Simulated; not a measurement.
# Bands by layer and vacuum level of monolayer GeS, part 3 of 3

Wanted: the bands by layer, the work function or ionisation potential, and valence spectra of monolayer GeS.

DFT, PBEsol, plane-wave PAW, default files, scalar-relativistic (the session's first sound run).

So far, gap on the k-mesh (eV): step 2 (the crystal that the slab is cut from) 1.05.

## 4. Bands by layer (continued)

Regions along c: top from 10.1 to 14.1 Å, middle from 8.2 to 9.4 Å. The top region's edge passes close to a layer, so the weights are only a guide.

States with weight above 0.08 nearest the zero at X of the zone, within the window kept, -7.2 to 4.0 eV (levels that the program groups as degenerate share a row):

```
E (eV)  weight, total  weight, top  weight, middle
 -3.26           2.00         0.42            0.57
 -2.31           2.00         0.44            0.47
 -1.00           2.00         0.56            0.39
  1.83           2.00         0.54            0.26
  2.62           2.00         0.50            0.29
  3.87           2.00         0.60            0.28
```

States with weight above 0.08 nearest the zero at Γ of the zone, within the window kept, -7.2 to 4.0 eV (levels that the program groups as degenerate share a row):

```
E (eV)  weight, total  weight, top  weight, middle
 -4.89           1.00         0.28            0.20
 -4.27           1.00         0.32            0.19
 -3.74           1.00         0.18            0.26
 -3.10           1.00         0.17            0.23
 -1.73           1.00         0.27            0.09
 -1.61           1.00         0.22            0.10
 -0.08           1.00         0.34            0.21
  1.75           1.00         0.33            0.14
  2.80           1.00         0.19            0.25
  3.62           1.00         0.24            0.16
```

States with weight above 0.08 nearest the zero at Y of the zone, within the window kept, -7.2 to 4.0 eV (levels that the program groups as degenerate share a row):

```
E (eV)  weight, total  weight, top  weight, middle
 -2.67           2.00         0.59            0.57
 -2.08           2.00         0.37            0.37
 -0.35           2.00         0.43            0.47
  2.30           2.00         0.56            0.22
  3.56           2.00         0.49            0.29
  3.75           2.00         0.61            0.28
```

States with weight above 0.08 nearest the zero at S of the zone, within the window kept, -7.2 to 4.0 eV (levels that the program groups as degenerate share a row):

```
E (eV)  weight, total  weight, top  weight, middle
 -4.62           2.00         0.42            0.46
 -3.80           2.00         0.50            0.33
 -1.35           2.00         0.67            0.37
  3.61           2.00         0.60            0.43
```

The largest force component on a free atom is 0.037 eV/Å, a little over the usual target of 0.03 eV/Å.

## 5. With spin–orbit coupling

This step: DFT, PBEsol, plane-wave PAW, default files, with spin-orbit coupling.

Spin–orbit coupling splits and shifts levels of heavy atoms, so the bands are solved again with spinors.

File input.yaml:

```yaml
crystal:
  lattice:
    - [3.646, 0.0, 0.0]
    - [0.0, 4.299, 0.0]
    - [0.0, 0.0, 17.6810398]
  atoms:
    - { symbol: Ge, position: [0.75, 0.6216354014, 0.5710477934] }
    - { symbol: S, position: [0.25, 1.0037645986, 0.5606414983] }
    - { symbol: S, position: [0.75, 0.5037645986, 0.4393585017] }
    - { symbol: Ge, position: [0.25, 0.1216354014, 0.4289522066] }
kpoints:
  mp_grid: { grid: [8, 6, 1] }
  band_path:
    path:
      - [0.5, 0.0, 0.0]
      - [0.0, 0.0, 0.0]
      - [0.0, 0.5, 0.0]
      - [0.5, 0.5, 0.0]
      - [0.5, 0.0, 0.0]
    npoints: 15
scf:
  occupations: { method: fermi_dirac, width: 0.02 }
  n_extra_bands: 16
hamiltonian:
  xc: pbesol
  pseudopotentials: { kind: paw_fr }
output:
  forces: true
  write_potential: true
  volumetric_format: []
  fatbands: true
magnetization:
  noncollinear: true
  spin_orbit: true
```

Command:

```sh
$ dft run input.yaml --threads 4 --pin off --max-ram 10240MiB --backend cpu --events-out ev --progress --plain --runs-dir out
```

Wall time 95 s (4 threads of Arm Neoverse V1, shared host); peak memory 1.6 GiB.

This step gave:

```
free energy                                                         : -10277.8517 eV
Fermi energy                                                        : -0.6026 eV
gap on the k-mesh                                                   : 1.487 eV
gap on the path                                                     : 1.404 eV
least direct gap on the path                                        : 1.824 eV
valence top on path                                                 : 0.076 eV
ionisation potential, upper face                                    : 4.923 eV
upper vacuum level less the lowest empty level (Kohn–Sham affinity) : 3.519 eV
ionisation potential, lower face                                    : 4.923 eV
```

Electronic bands along the path, in eV, zero at the valence-band maximum; v1 is the highest filled band, c1 the lowest empty one:

```
          point     v4     v3     v2     v1    c1    c2    c3    c4
              X  -1.01  -1.01  -0.99  -0.99  1.80  1.80  1.84  1.84
0.53 of the way  -1.10  -1.04  -0.41  -0.40  2.16  2.20  2.30  2.34
              Γ  -1.60  -1.60  -0.08  -0.08  1.75  1.75  2.80  2.80
0.47 of the way  -0.70  -0.70  -0.56  -0.56  2.24  2.24  2.58  2.58
              Y  -0.36  -0.36  -0.36  -0.36  2.29  2.29  2.29  2.29
0.47 of the way  -0.94  -0.94  -0.90  -0.90  3.18  3.18  3.26  3.26
              S  -1.37  -1.37  -1.33  -1.33  3.59  3.59  3.63  3.63
0.53 of the way  -1.21  -1.20  -1.17  -1.16  2.52  2.56  2.56  2.59
              X  -1.01  -1.01  -0.99  -0.99  1.80  1.80  1.84  1.84
```

Side by side:

```
                                                                quantity  this run  base run  difference
                                   ionisation potential, upper face (eV)    4.9229    4.9169     0.00600
upper vacuum level less the lowest empty level (Kohn–Sham affinity) (eV)    3.5189    3.4789      0.0400
                                                    gap on the path (eV)    1.4044     1.438     -0.0336
                                                  gap on the k-mesh (eV)    1.4869    1.5200     -0.0332
```

The two runs differ clearly in the gap on the path: 1.40 eV against 1.44 eV.

## 6. Results

| Item | Value |
| --- | --- |
| ionisation potential | 4.92 eV |
| electron affinity (Kohn–Sham) | 3.48 eV |

The valence top of monolayer GeS lies 4.92 eV below the vacuum and the lowest empty level 3.48 eV without spin–orbit coupling (4.92 and 3.52 eV with it). The gap on the path is indirect, from a point between Γ and Y to a point between X and Γ; with spin–orbit coupling it is indirect, from a point between Γ and Y to a point between X and Γ, 1.40 eV. The scalar-relativistic gap is 0.38 eV wider than in the crystal as given, the usual direction, since the bands that disperse along the stacking narrow in few sheets; relaxation of the sheet may add to it. At 21.2 eV the valence spectrum has its highest listed peaks within 10.8 eV at 1.0 eV (S 3p), 2.1 eV (S 3p), 2.6 eV (S 3p), 3.3 eV (S 3p) and 3.7 eV (S 3p). At 1486.7 eV the valence spectrum has its highest listed peaks within 13 eV at 1.0 eV (mixed, Ge 4s leading), 2.6 eV (S 3p), 3.8 eV (S 3p), 7.9 eV (Ge 4s) and 12.4 eV (S 3s), and the deeper Ge 3d line at 24.1 eV is higher still (without the spin–orbit splitting that a measurement shows). The shell named is the one with most of the intensity, cross sections included, not always the one with most states there. In the main run, from 1486.7 eV towards hard X-rays the Ge 4s share grows by 29 points, as its cross section falls more slowly with photon energy than those of the shells it gains on. With spin-orbit coupling on, the ionisation potential stays within 0.02 eV. The in-plane lattice is the parent's, not this functional's own, and band edges are sensitive to such strain. Where the k-mesh misses a band edge that the path finds, ionisation potential and affinity are moved to the path's edges (steps: bands and soc). Semilocal functionals put filled localised shells such as Ge 3d too near the top of the filled states. The affinity uses the Kohn–Sham gap, which is too small, so the true affinity is lower and the true ionisation potential usually higher.

[Logs are printed without paths, hosts, clocks, repeated set-up lines and the standing remarks that a program may print on its own settings, such as how far it seeks lower states.]

[Hosts, paths, dates, database ids (printed as entryN), source tags and the programs' standing remarks are cut or masked in the printed files.]

[Maps of the electrostatic potential energy from the program leave out the sawtooth potential of an applied field or a dipole correction, so their vacuum need not be flat; work functions include it.]
